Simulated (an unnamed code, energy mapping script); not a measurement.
# VCl2O monolayer: J from the energies of magnetic orders (strain along x +3 %)

Wanted: the magnetic order of VCl2O monolayer, its couplings and an estimate of its ordering temperature, by PBE+U (4.16 eV).

Main program and level: unnamed code; PBE with U = 4.16 eV on V d, ortho-atomic projectors; plane waves, U on orthogonalised atomic orbitals unless named otherwise, collinear spin, no spin–orbit coupling.

**1. Starting point**

The cell holds 4 atoms: 1 V, 2 Cl and 1 O. Its edges and angles: a = 3.852 Å, b = 3.503 Å, c = 18.310 Å, α = 90.0°, β = 90.0°, γ = 90.0°. It derives from VCl2O. one layer cut from the bulk crystal, unrelaxed, 15 A of vacuum. Vacuum lies along c.

The cell comes from a database of computed structures, and need not be the one that the compound takes in experiment.

This cell differs from the given one by: strain along x +3 %. Atoms follow the cell and are not relaxed.

The U corrects the self-interaction that lets semilocal functionals spread d and f electrons too far. Its value here is typed, not computed.

**2. Seed run in the crystal's own cell**

A corrected shell can settle in several orbital fillings. One parallel run, with an occupation width a fifth wider than the orders use, therefore is to supply the occupation matrices. All orders start from them.

The input, input.yaml:

```yaml
crystal:
  lattice:
    - [3.8517571, 0.0, 0.0]
    - [0.0, 3.50306, 0.0]
    - [0.0, 0.0, 18.309677]
  atoms:
    - { symbol: V, position: [0.062003, 0.0, 0.5], spin: 2.0 }
    - { symbol: Cl, position: [0.004547, 0.5, 0.409619] }
    - { symbol: Cl, position: [0.004547, 0.5, 0.590381] }
    - { symbol: O, position: [0.513588, 0.0, 0.5] }
magnetization:
  spin_polarized: true
kpoints:
  mp_grid: { grid: [7, 7, 1] }
hamiltonian:
  xc: pbe
  hubbard:
    sites: [{ species: V, l: d, u_eff: 4.16 }]
    projectors: ortho-atomic
scf:
  occupations: { method: fermi_dirac, width: 0.036 }
output:
  eigenvalues: true
```

Started as:

```console
$ dft run input.yaml --threads 4 --pin off --max-ram 8192MiB --backend cpu --events-out ev --progress --plain --runs-dir out
```

Numbers of over 12 decimals in the logs are rounded to 6 here.

What it wrote:

```text
Engine: dft, aarch64-unknown-linux-gnu
Pseudopotentials: kind: paw
Pseudopotential: V, paw, valence charge 13, recommended cutoff 420 eV (normal), V.paw
Pseudopotential: Cl, paw, valence charge 7, recommended cutoff 420 eV (normal), Cl.paw
Pseudopotential: O, paw, valence charge 6, recommended cutoff 420 eV (normal), O.paw
Functional definition: PBE
  parameter kappa = 0.804
  parameter beta = 0.066725
  exchange = pbe_x(kappa = kappa, mu = beta*pi^2/3)
  correlation = pbe_c(beta = beta)
Crystal: 4 atoms, lattice volume = 247.051 Å³
Basis set: ecut = 420 eV, 4859 PW (Γ)
Bands: 22, of which v1, the nominal top of the filled ones, is band 17 counted from 1 (16 counted from 0)
Symmetry: 4 space group operations
Space group: Pmm2 (ITA 25), of the structure as read, at distance tolerance 6.3e-5 Å
Magnetic group: BNS 25.57 (UNI 155), of the structure as read, at distance tolerance 6.3e-5 Å
k-points: 16 of 49 (time reversal used)
Non-local potential: V, projectors of the file, l = 0: 3, l = 1: 2, l = 2: 3, l = 3: 1
Non-local potential: Cl, projectors of the file, l = 0: 2, l = 1: 2, l = 2: 2
Non-local potential: O, projectors of the file, l = 0: 2, l = 1: 2, l = 2: 1
PAW form: soft (Blöchl's): semilocal exchange-correlation on the pseudo side does not see the compensation charge
PAW one-centre angular grid: V, 590 points (default); XC on 64 Gauss nodes
PAW one-centre angular grid: Cl, 110 points (default); XC on 64 Gauss nodes
PAW one-centre angular grid: O, 110 points (default); XC on 64 Gauss nodes
Initial density: superposition of atomic densities (neutral atoms: chi_scale 0, normalization atom)
Starting moments: Σ|m| = 2 μB on 1 of 4 sites
Initial wavefunctions: pseudopotential atomic-orbital guess
Functional: x = pbe(κ = 0.804, μ = 0.219515), c = pbe(β = 0.066725)
SCF iter   1: F=—  HF=-5641.209781 eV  |F-HF|=—  |Δ(HF+E_count)|=         —  Δρ=4.82e-2 (↑4.82e-2 ↓3.38e-2)  dr2=1.60e1  dr2_m=7.57e-1  M=1.000 μB ∫|m|=1.558 μB  β_m=0.30  ethr=3.10e-3  ⟨swp⟩=8.0  Hψ=3771  notcnv=0
preconditioner: auto → none  [metal: Δε(μ)=0.031 eV  Ē_g=9.842 eV  σ=0.036 eV  W_gap=0.21  n_scr=34 (ndim 8)  ℏωp=11.3 eV  f_vac=0.653  D(μ)=3.28/eV (n_scr^D=8)  sad-step TF]
SCF iter   2: F=—  HF=-5638.609117 eV  |F-HF|=—  |Δ(HF+E_count)|=    2.60e0  Δρ=1.62e-2 (↑1.62e-2 ↓1.35e-2)  dr2=6.91e-1  dr2_m=2.84e-1  M=1.000 μB ∫|m|=2.255 μB  β_m=0.30  ethr=3.10e-3  ⟨swp⟩=3.0  Hψ=1826  notcnv=0  defer=16
preconditioner: auto → Resta (q_TF=auto, 1.951 Å⁻¹)  ε∞=2.6  [insulator: Δε(μ)=0.511 eV  Ē_g=9.403 eV  σ=0.036 eV  W_gap=1.00  n_scr=34 (ndim 8)  ℏωp=11.8 eV  f_vac=0.653  D(μ)=0.00/eV (n_scr^D=0)  ε∞_Penn≈2.6  vacuum switching on, ρ_ref=6.4e-3 e/Å³]
[...]
SCF iter  13: F=—  HF=-5639.263304 eV  |F-HF|=—  |Δ(HF+E_count)|=   1.53e-4  Δρ=2.14e-4 (↑2.14e-4 ↓1.28e-4)  dr2=2.70e-5  dr2_m=6.50e-5  M=1.000 μB ∫|m|=1.856 μB  β_m=0.79  ethr=3.33e-7  ⟨swp⟩=2.1  Hψ=1249  notcnv=0  defer=28
SCF iter  14: F=—  HF=-5639.263396 eV  |F-HF|=—  |Δ(HF+E_count)|=   9.20e-5  Δρ=1.34e-4 (↑1.34e-4 ↓7.48e-5)  dr2=1.57e-5  dr2_m=2.37e-5  M=1.000 μB ∫|m|=1.843 μB  β_m=0.90  ethr=8.19e-8  ⟨swp⟩=2.1  Hψ=1106  notcnv=0  defer=28
SCF iter  15: F=—  HF=-5639.263455 eV  |F-HF|=—  |Δ(HF+E_count)|=   5.92e-5  Δρ=3.77e-5 (↑3.77e-5 ↓1.91e-5)  dr2=6.82e-6  dr2_m=6.60e-7  M=1.000 μB ∫|m|=1.829 μB  β_m=0.95  ethr=4.76e-8  ⟨swp⟩=2.3  Hψ=1224  notcnv=0  defer=28
SCF iter  16: F=—  HF=-5639.263456 eV  |F-HF|=—  |Δ(HF+E_count)|=   9.26e-7  Δρ=4.96e-6 (↑4.96e-6 ↓3.42e-6)  dr2=1.42e-7  dr2_m=7.77e-9  M=1.000 μB ∫|m|=1.829 μB  β_m=0.90  ethr=2.07e-8  ⟨swp⟩=2.3  Hψ=1084  notcnv=0  defer=28
SCF iter  17: F=-5639.263456 eV  HF=-5639.263456 eV  |F-HF|=9.44e-9  |Δ(HF+E_count)|=   1.12e-8  Δρ=1.60e-6 (↑1.60e-6 ↓8.78e-7)  dr2=1.49e-8  dr2_m=1.51e-9  M=1.000 μB ∫|m|=1.829 μB  ethr=3.03e-10  ⟨swp⟩=9.5  Hψ=2309  notcnv=0
SCF 1 converged in 17 iterations: F = -5639.263456 eV  dr2 = 1.49e-8
[...]
SCF converged after 17 iterations
Magnetization: 1.0000 μB (17.0000 up, 16.0000 down)
Absolute magnetization: 1.8289 μB (∫|ρ↑−ρ↓|, with the PAW one-centre terms)
Spin contamination: 0.0973 ħ² per cell (⟨S²⟩ above its minimum at these occupations)
Per-site moments (μB) at R_I (Å): [(0.940980, 0.717501), (-0.044992, 0.998161), (-0.044992, 0.998161), (-0.248058, 0.717501)]
Free energy (F): -5639.263456 eV
Harris-Foulkes:  -5639.263456 eV  (|F-HF|=9.44e-9)
Internal energy: -5639.263456 eV  (E = F + TS)
E sigma→0 (E₀):  -5639.263456 eV
Fermi energy:    -3.424753 eV
--- Per-component energies (eV) ---
  E_band       = -620.020871
  E_kinetic    = 824.690559
  E_local      = -15884.250601  (includes V_loc(G=0)·N_el)
  E_nonlocal   = 55.873902
  E_hartree    = 7552.411638
  E_xc         = -415.613997
  E_vxc        = -499.542335  (∫ρ·V_xc dr)
  E_hubbard    = 3.357631  (on-site DFT+U / exact-exchange correction)
  E_vhub       = -0.066416  (the Hubbard potential's part of the band-sum identity)
  E_paw        = -2585.973450  (= ΣΔE_a)
  E_vpaw       = -221.542855  (= ΣTr[D̂ρ^β])
  E_aug_tail   = 0.002849  (compensation charges beyond the density's cutoff)
  E_ewald      = 4810.238015
  E_smearing   = -0.000000  (= −TS)
  E_closure    = -0.000000  (closes the sum)
  Σ components = -5639.263456   (vs F -5639.263456, Δ=0.00e0)
--- Band table (eV; the first three rows and the last of 32) ---
  k-point 0 ↑: bands = [... 13 lower, -5.3038, -4.7710, -4.7025, -4.4755, -2.6016, -2.2447, -1.2537, -0.7765, ... 1 higher]
  k-point 1 ↑: bands = [... 13 lower, -5.2178, -4.7915, -4.6329, -4.4954, -2.5585, -2.2988, -1.2301, -0.9670, ... 1 higher]
  k-point 2 ↑: bands = [... 13 lower, -5.1240, -5.0517, -4.5478, -4.5462, -2.4311, -2.4102, -1.2945, -1.0055, ... 1 higher]
  k-point 15 ↓: bands = [... 13 lower, -5.8031, -5.2002, -4.4816, -0.1030, -0.0516, -0.0276, 0.3624, 1.3188, ... 1 higher]
Occupation matrices written to <dir>
```

The job ended after 6 s (4 threads of Arm Neoverse V2, shared host; peak memory 0.55 GiB).

The column dr2 measures how far the density is from self-consistency, as an energy; F and HF (Harris–Foulkes) agree once it is small.

Numbers from this step:

```
final state                       : ferromagnetic
electrons in the corrected shells : 3.260 e
largest moment                    : 0.941 μB
```

**3. Run 1 (parallel; cell A, 8 atoms)**

The parallel order is the zero of energy for this cell and mesh.

The input, input.yaml:

```yaml
crystal:
  lattice:
    - [3.8517571, 0.0, 0.0]
    - [0.0, 7.00612, 0.0]
    - [0.0, 0.0, 18.309677]
  atoms:
    - { symbol: V, position: [0.062003, 0.0, 0.5], spin: 2.0 }
    - { symbol: V, position: [0.062003, 0.5, 0.5], spin: 2.0 }
    - { symbol: Cl, position: [0.004547, 0.25, 0.409619] }
    - { symbol: Cl, position: [0.004547, 0.75, 0.409619] }
    - { symbol: Cl, position: [0.004547, 0.25, 0.590381] }
    - { symbol: Cl, position: [0.004547, 0.75, 0.590381] }
    - { symbol: O, position: [0.513588, 0.0, 0.5] }
    - { symbol: O, position: [0.513588, 0.5, 0.5] }
magnetization:
  spin_polarized: true
kpoints:
  mp_grid: { grid: [7, 4, 1] }
hamiltonian:
  xc: pbe
  hubbard:
    sites:
      - { species: V, l: d, u_eff: 4.16 }
      - { site: 0, l: d, u_eff: 4.16, starting_ns: [{ spin: up, occupation_matrix: v1_major }, { spin: down, occupation_matrix: v1_minor }] }
      - { site: 1, l: d, u_eff: 4.16, starting_ns: [{ spin: up, occupation_matrix: v1_major }, { spin: down, occupation_matrix: v1_minor }] }
    projectors: ortho-atomic
    occupation_matrices:
      v1_major:
        matrix:
          - [0.843, 0.0, 0.0, 0.268, 0.0]
          - [0.0, 0.331, 0.0, 0.0, 0.0]
          - [0.0, 0.0, 0.299, 0.0, 0.0]
          - [0.268, 0.0, 0.0, 0.517, 0.0]
          - [0.0, 0.0, 0.0, 0.0, 0.348]
      v1_minor:
        matrix:
          - [0.102, 0.0, 0.0, -0.103, 0.0]
          - [0.0, 0.168, 0.0, 0.0, 0.0]
          - [0.0, 0.0, 0.243, 0.0, 0.0]
          - [-0.103, 0.0, 0.0, 0.238, 0.0]
          - [0.0, 0.0, 0.0, 0.0, 0.171]
scf:
  occupations: { method: fermi_dirac, width: 0.03 }
output:
  eigenvalues: true
```

What it wrote:

```text
[...]
Crystal: 8 atoms, lattice volume = 494.103 Å³
Basis set: ecut = 420 eV, 9731 PW (Γ)
Bands: 43, of which v1, the nominal top of the filled ones, is band 33 counted from 1 (32 counted from 0)
Symmetry: 8 space group operations
[...]
k-points: 12 of 28 (time reversal used)
[...]
Starting moments: Σ|m| = 4 μB on 2 of 8 sites
[...]
SCF iter   1: F=—  HF=-11284.307707 eV  |F-HF|=—  |Δ(HF+E_count)|=         —  Δρ=5.29e-2 (↑5.29e-2 ↓3.28e-2)  dr2=3.26e1  dr2_m=2.06e0  M=2.000 μB ∫|m|=2.654 μB  β_m=0.30  ethr=3.10e-3  ⟨swp⟩=9.1  Hψ=4489  notcnv=0
[...]
SCF iter  17: F=-11278.526891 eV  HF=-11278.526891 eV  |F-HF|=1.02e-8  |Δ(HF+E_count)|=   2.22e-8  Δρ=1.09e-6 (↑1.09e-6 ↓6.70e-7)  dr2=1.32e-8  dr2_m=9.21e-10  M=2.000 μB ∫|m|=3.658 μB  ethr=1.24e-10  ⟨swp⟩=1.2  Hψ=2963  notcnv=0
SCF 1 converged in 17 iterations: F = -11278.526891 eV  dr2 = 1.32e-8
[...]
SCF converged after 17 iterations
Magnetization: 2.0000 μB (34.0000 up, 32.0000 down)
Absolute magnetization: 3.6577 μB (∫|ρ↑−ρ↓|, with the PAW one-centre terms)
[...]
Per-site moments (μB) at R_I (Å): [(0.940970, 0.717501), (0.940970, 0.717501), (-0.044983, 0.998161), (-0.044983, 0.998161), (-0.044983, 0.998161), (-0.044983, 0.998161), (-0.248055, 0.717501), (-0.248055, 0.717501)]
Free energy (F): -11278.526891 eV
[...]
Internal energy: -11278.526891 eV  (E = F + TS)
E sigma→0 (E₀):  -11278.526891 eV
Fermi energy:    -3.430084 eV
[...]
--- Specified on-site occupations, and those of the state reported ---
  electrons in the specified blocks: 6.5200 specified, 6.5209 found
  site 1 (l=d) ↓: largest change of an orbital's occupation 0.0006; electrons 0.9220 specified, 0.9222 found; spectral distance 0.0006
[...]
site 1 (l=d) ↑: largest change of an orbital's occupation 0.0005; electrons 2.3380 specified, 2.3383 found; spectral distance 0.0008
[...]
--- Band table (eV; the first three rows and the last of 24) ---
  k-point 0 ↑: bands = [... 29 lower, -4.7709, -4.7490, -4.7025, -4.4800, -4.4755, -2.6483, -2.6014, -2.2473, ... 6 higher]
  k-point 1 ↑: bands = [... 29 lower, -4.7667, -4.6555, -4.6386, -4.5223, -4.4926, -2.5699, -2.5526, -2.3107, ... 6 higher]
  k-point 2 ↑: bands = [... 29 lower, -5.0248, -4.5552, -4.5552, -4.5239, -4.5239, -2.4529, -2.4529, -2.3891, ... 6 higher]
  k-point 11 ↓: bands = [... 29 lower, -4.8903, -4.7520, -4.7520, -0.3349, -0.3349, -0.0985, -0.0985, -0.0356, ... 6 higher]
Occupation matrices written to <dir>
```

It took 16 s on 4 threads; peak memory 1.1 GiB; 62 s of CPU time.

Spin moment in the sphere by atom:

```tsv
atom	spin moment in the sphere (μB)
V1	0.941
V2	0.941
Cl3	-0.045
Cl4	-0.045
Cl5	-0.045
Cl6	-0.045
O7	-0.248
O8	-0.248
```

The run ends ferromagnetic.

**4. Order 2: compensated +−, cell A of 8 atoms**

This order reverses 2 of the 2 neighbours at 3.50 Å, 0 of the 2 neighbours at 3.85 Å and 4 of the 4 neighbours at 5.21 Å, counted for an average magnetic atom.

Changes to input.yaml since step 3:

```diff
@@ -7,3 +7,3 @@
     - { symbol: V, position: [0.062003, 0.0, 0.5], spin: 2.0 }
-    - { symbol: V, position: [0.062003, 0.5, 0.5], spin: 2.0 }
+    - { symbol: V, position: [0.062003, 0.5, 0.5], spin: -2.0 }
     - { symbol: Cl, position: [0.004547, 0.25, 0.409619] }
@@ -24,3 +24,3 @@
       - { site: 0, l: d, u_eff: 4.16, starting_ns: [{ spin: up, occupation_matrix: v1_major }, { spin: down, occupation_matrix: v1_minor }] }
-      - { site: 1, l: d, u_eff: 4.16, starting_ns: [{ spin: up, occupation_matrix: v1_major }, { spin: down, occupation_matrix: v1_minor }] }
+      - { site: 1, l: d, u_eff: 4.16, starting_ns: [{ spin: up, occupation_matrix: v1_minor }, { spin: down, occupation_matrix: v1_major }] }
     projectors: ortho-atomic
```

What it wrote:

```text
[...]
Crystal: 8 atoms, lattice volume = 494.103 Å³
Basis set: ecut = 420 eV, 9731 PW (Γ)
Bands: 43, of which v1, the nominal top of the filled ones, is band 33 counted from 1 (32 counted from 0)
Symmetry: 4 space group operations
[...]
k-points: 12 of 28 (time reversal used)
[...]
Starting moments: Σ|m| = 4 μB on 2 of 8 sites
Starting magnetic order: antiferromagnet; a translation exchanges its spin sublattices: spin-degenerate at every k-point
[...]
SCF iter   1: F=—  HF=-11284.312761 eV  |F-HF|=—  |Δ(HF+E_count)|=         —  Δρ=4.42e-2 (↑4.42e-2 ↓4.42e-2)  dr2=3.27e1  dr2_m=2.10e0  M=0.000 μB ∫|m|=2.571 μB  β_m=0.30  ethr=3.10e-3  ⟨swp⟩=7.2  Hψ=2163  notcnv=0
[...]
SCF iter  16: F=-11278.512821 eV  HF=-11278.512821 eV  |F-HF|=2.36e-8  |Δ(HF+E_count)|=   7.70e-7  Δρ=1.63e-6 (↑1.63e-6 ↓1.63e-6)  dr2=4.38e-8  dr2_m=5.45e-9  M=0.000 μB ∫|m|=3.488 μB  ethr=1.52e-10  ⟨swp⟩=12.5  Hψ=2051  notcnv=0
SCF 1 converged in 16 iterations: F = -11278.512821 eV  dr2 = 4.38e-8
[...]
SCF converged after 16 iterations
Magnetization: 0.0000 μB (33.0000 up, 33.0000 down)
Absolute magnetization: 3.4864 μB (∫|ρ↑−ρ↓|, with the PAW one-centre terms)
[...]
Per-site moments (μB) at R_I (Å): [(0.913123, 0.717501), (-0.913123, 0.717501), (6.165917278841943e-17, 0.998161), (-3.7886053268843393e-17, 0.998161), (7.651930209372839e-17, 0.998161), (-4.345771357315152e-17, 0.998161), (-0.231514, 0.717501), (0.231514, 0.717501)]
Free energy (F): -11278.512821 eV
[...]
Internal energy: -11278.512821 eV  (E = F + TS)
E sigma→0 (E₀):  -11278.512821 eV
Fermi energy:    -3.395694 eV
[...]
--- Specified on-site occupations, and those of the state reported ---
  electrons in the specified blocks: 6.5200 specified, 6.5174 found
[...]
--- Band table (eV; the first three rows and the last of 24) ---
  k-point 0 ↑: bands = [... 29 lower, -4.7932, -4.6420, -4.5465, -4.5079, -2.4755, -2.4216, -1.4394, -1.0965, ... 6 higher]
  k-point 1 ↑: bands = [... 29 lower, -4.7801, -4.7227, -4.5629, -4.5496, -2.4512, -2.4300, -1.3513, -1.1311, ... 6 higher]
  k-point 2 ↑: bands = [... 29 lower, -4.7029, -4.6738, -4.6472, -4.5764, -2.4706, -2.3824, -1.2820, -1.1864, ... 6 higher]
  k-point 11 ↓: bands = [... 29 lower, -4.8236, -4.7968, -4.7355, -4.6805, -1.2963, -1.2331, -1.0105, -0.3763, ... 6 higher]
Occupation matrices written to <dir>
```

Wall time 8.6 s (4 threads); peak memory 1.1 GiB; 32 s of CPU time.

Spin moment in the sphere by atom:

```tsv
atom	spin moment in the sphere (μB)
V1	0.913
V2	-0.913
Cl3	0.000
Cl4	0.000
Cl5	0.000
Cl6	0.000
O7	-0.232
O8	0.232
```

The run ends antiferromagnetic, 7.03 meV a magnetic atom above the parallel order of its cell.

**5. Parallel start in cell B (8 atoms)**

A new cell needs its own zero of energy.

This run holds the same structure in another cell (a 3.852 → 7.704 Å, b 7.006 → 3.503 Å).

The input, input.yaml:

```yaml
crystal:
  lattice:
    - [7.7035142, 0.0, 0.0]
    - [0.0, 3.50306, 0.0]
    - [0.0, 0.0, 18.309677]
  atoms:
    - { symbol: V, position: [0.0310015, 0.0, 0.5], spin: 2.0 }
    - { symbol: V, position: [0.5310015, 0.0, 0.5], spin: 2.0 }
    - { symbol: Cl, position: [0.0022735, 0.5, 0.409619] }
    - { symbol: Cl, position: [0.5022735, 0.5, 0.409619] }
    - { symbol: Cl, position: [0.0022735, 0.5, 0.590381] }
    - { symbol: Cl, position: [0.5022735, 0.5, 0.590381] }
    - { symbol: O, position: [0.256794, 0.0, 0.5] }
    - { symbol: O, position: [0.756794, 0.0, 0.5] }
magnetization:
  spin_polarized: true
kpoints:
  mp_grid: { grid: [4, 7, 1] }
hamiltonian:
  xc: pbe
  hubbard:
    sites:
      - { species: V, l: d, u_eff: 4.16 }
      - { site: 0, l: d, u_eff: 4.16, starting_ns: [{ spin: up, occupation_matrix: v1_major }, { spin: down, occupation_matrix: v1_minor }] }
      - { site: 1, l: d, u_eff: 4.16, starting_ns: [{ spin: up, occupation_matrix: v1_major }, { spin: down, occupation_matrix: v1_minor }] }
    projectors: ortho-atomic
    occupation_matrices:
      v1_major:
        matrix:
          - [0.843, 0.0, 0.0, 0.268, 0.0]
          - [0.0, 0.331, 0.0, 0.0, 0.0]
          - [0.0, 0.0, 0.299, 0.0, 0.0]
          - [0.268, 0.0, 0.0, 0.517, 0.0]
          - [0.0, 0.0, 0.0, 0.0, 0.348]
      v1_minor:
        matrix:
          - [0.102, 0.0, 0.0, -0.103, 0.0]
          - [0.0, 0.168, 0.0, 0.0, 0.0]
          - [0.0, 0.0, 0.243, 0.0, 0.0]
          - [-0.103, 0.0, 0.0, 0.238, 0.0]
          - [0.0, 0.0, 0.0, 0.0, 0.171]
scf:
  occupations: { method: fermi_dirac, width: 0.03 }
output:
  eigenvalues: true
```

What it wrote:

```text
[...]
Crystal: 8 atoms, lattice volume = 494.103 Å³
Basis set: ecut = 420 eV, 9663 PW (Γ)
Bands: 43, of which v1, the nominal top of the filled ones, is band 33 counted from 1 (32 counted from 0)
Symmetry: 8 space group operations
[...]
k-points: 12 of 28 (time reversal used)
[...]
Starting moments: Σ|m| = 4 μB on 2 of 8 sites
[...]
k-point 1 ↑: bands = [... 29 lower, -4.8834, -4.7914, -4.6329, -4.4954, -4.4623, -2.5582, -2.2988, -1.2303, ... 6 higher]
  k-point 2 ↑: bands = [... 29 lower, -5.0517, -4.7805, -4.6689, -4.5478, -4.5462, -2.4311, -2.4099, -1.2946, ... 6 higher]
  k-point 11 ↓: bands = [... 29 lower, -4.8973, -4.4395, -4.4395, -0.5889, -0.5889, -0.5596, -0.5596, -0.0441, ... 6 higher]
Occupation matrices written to <dir>
[key lines of the parts left out:]
SCF converged after 17 iterations
Magnetization: 2.0000 μB (34.0000 up, 32.0000 down)
Free energy (F): -11278.527046 eV
Fermi energy:    -3.425745 eV
```

The job ended after 16 s (4 threads; peak memory 1.1 GiB).

The run ends ferromagnetic. For each magnetic atom its energy differs from the parallel run of the first cell by -0.08 meV, an error that one common reference would have brought in.

(Continued in part 2 of 3.)

[Logs and program files are shortened in this print: banners, set-up blocks, solver, clock and traceback lines can be left out without a mark of their own.]

[Logs are printed without paths, hosts, clocks, repeated set-up lines and the standing remarks that a program may print on its own settings, such as how far it seeks lower states.]

[Hosts, paths, dates, database ids (printed as entryN), source tags and the programs' standing remarks are cut or masked in the printed files.]

[Where a cell is said to come from a database of computed structures, the database is the Materials Project.]
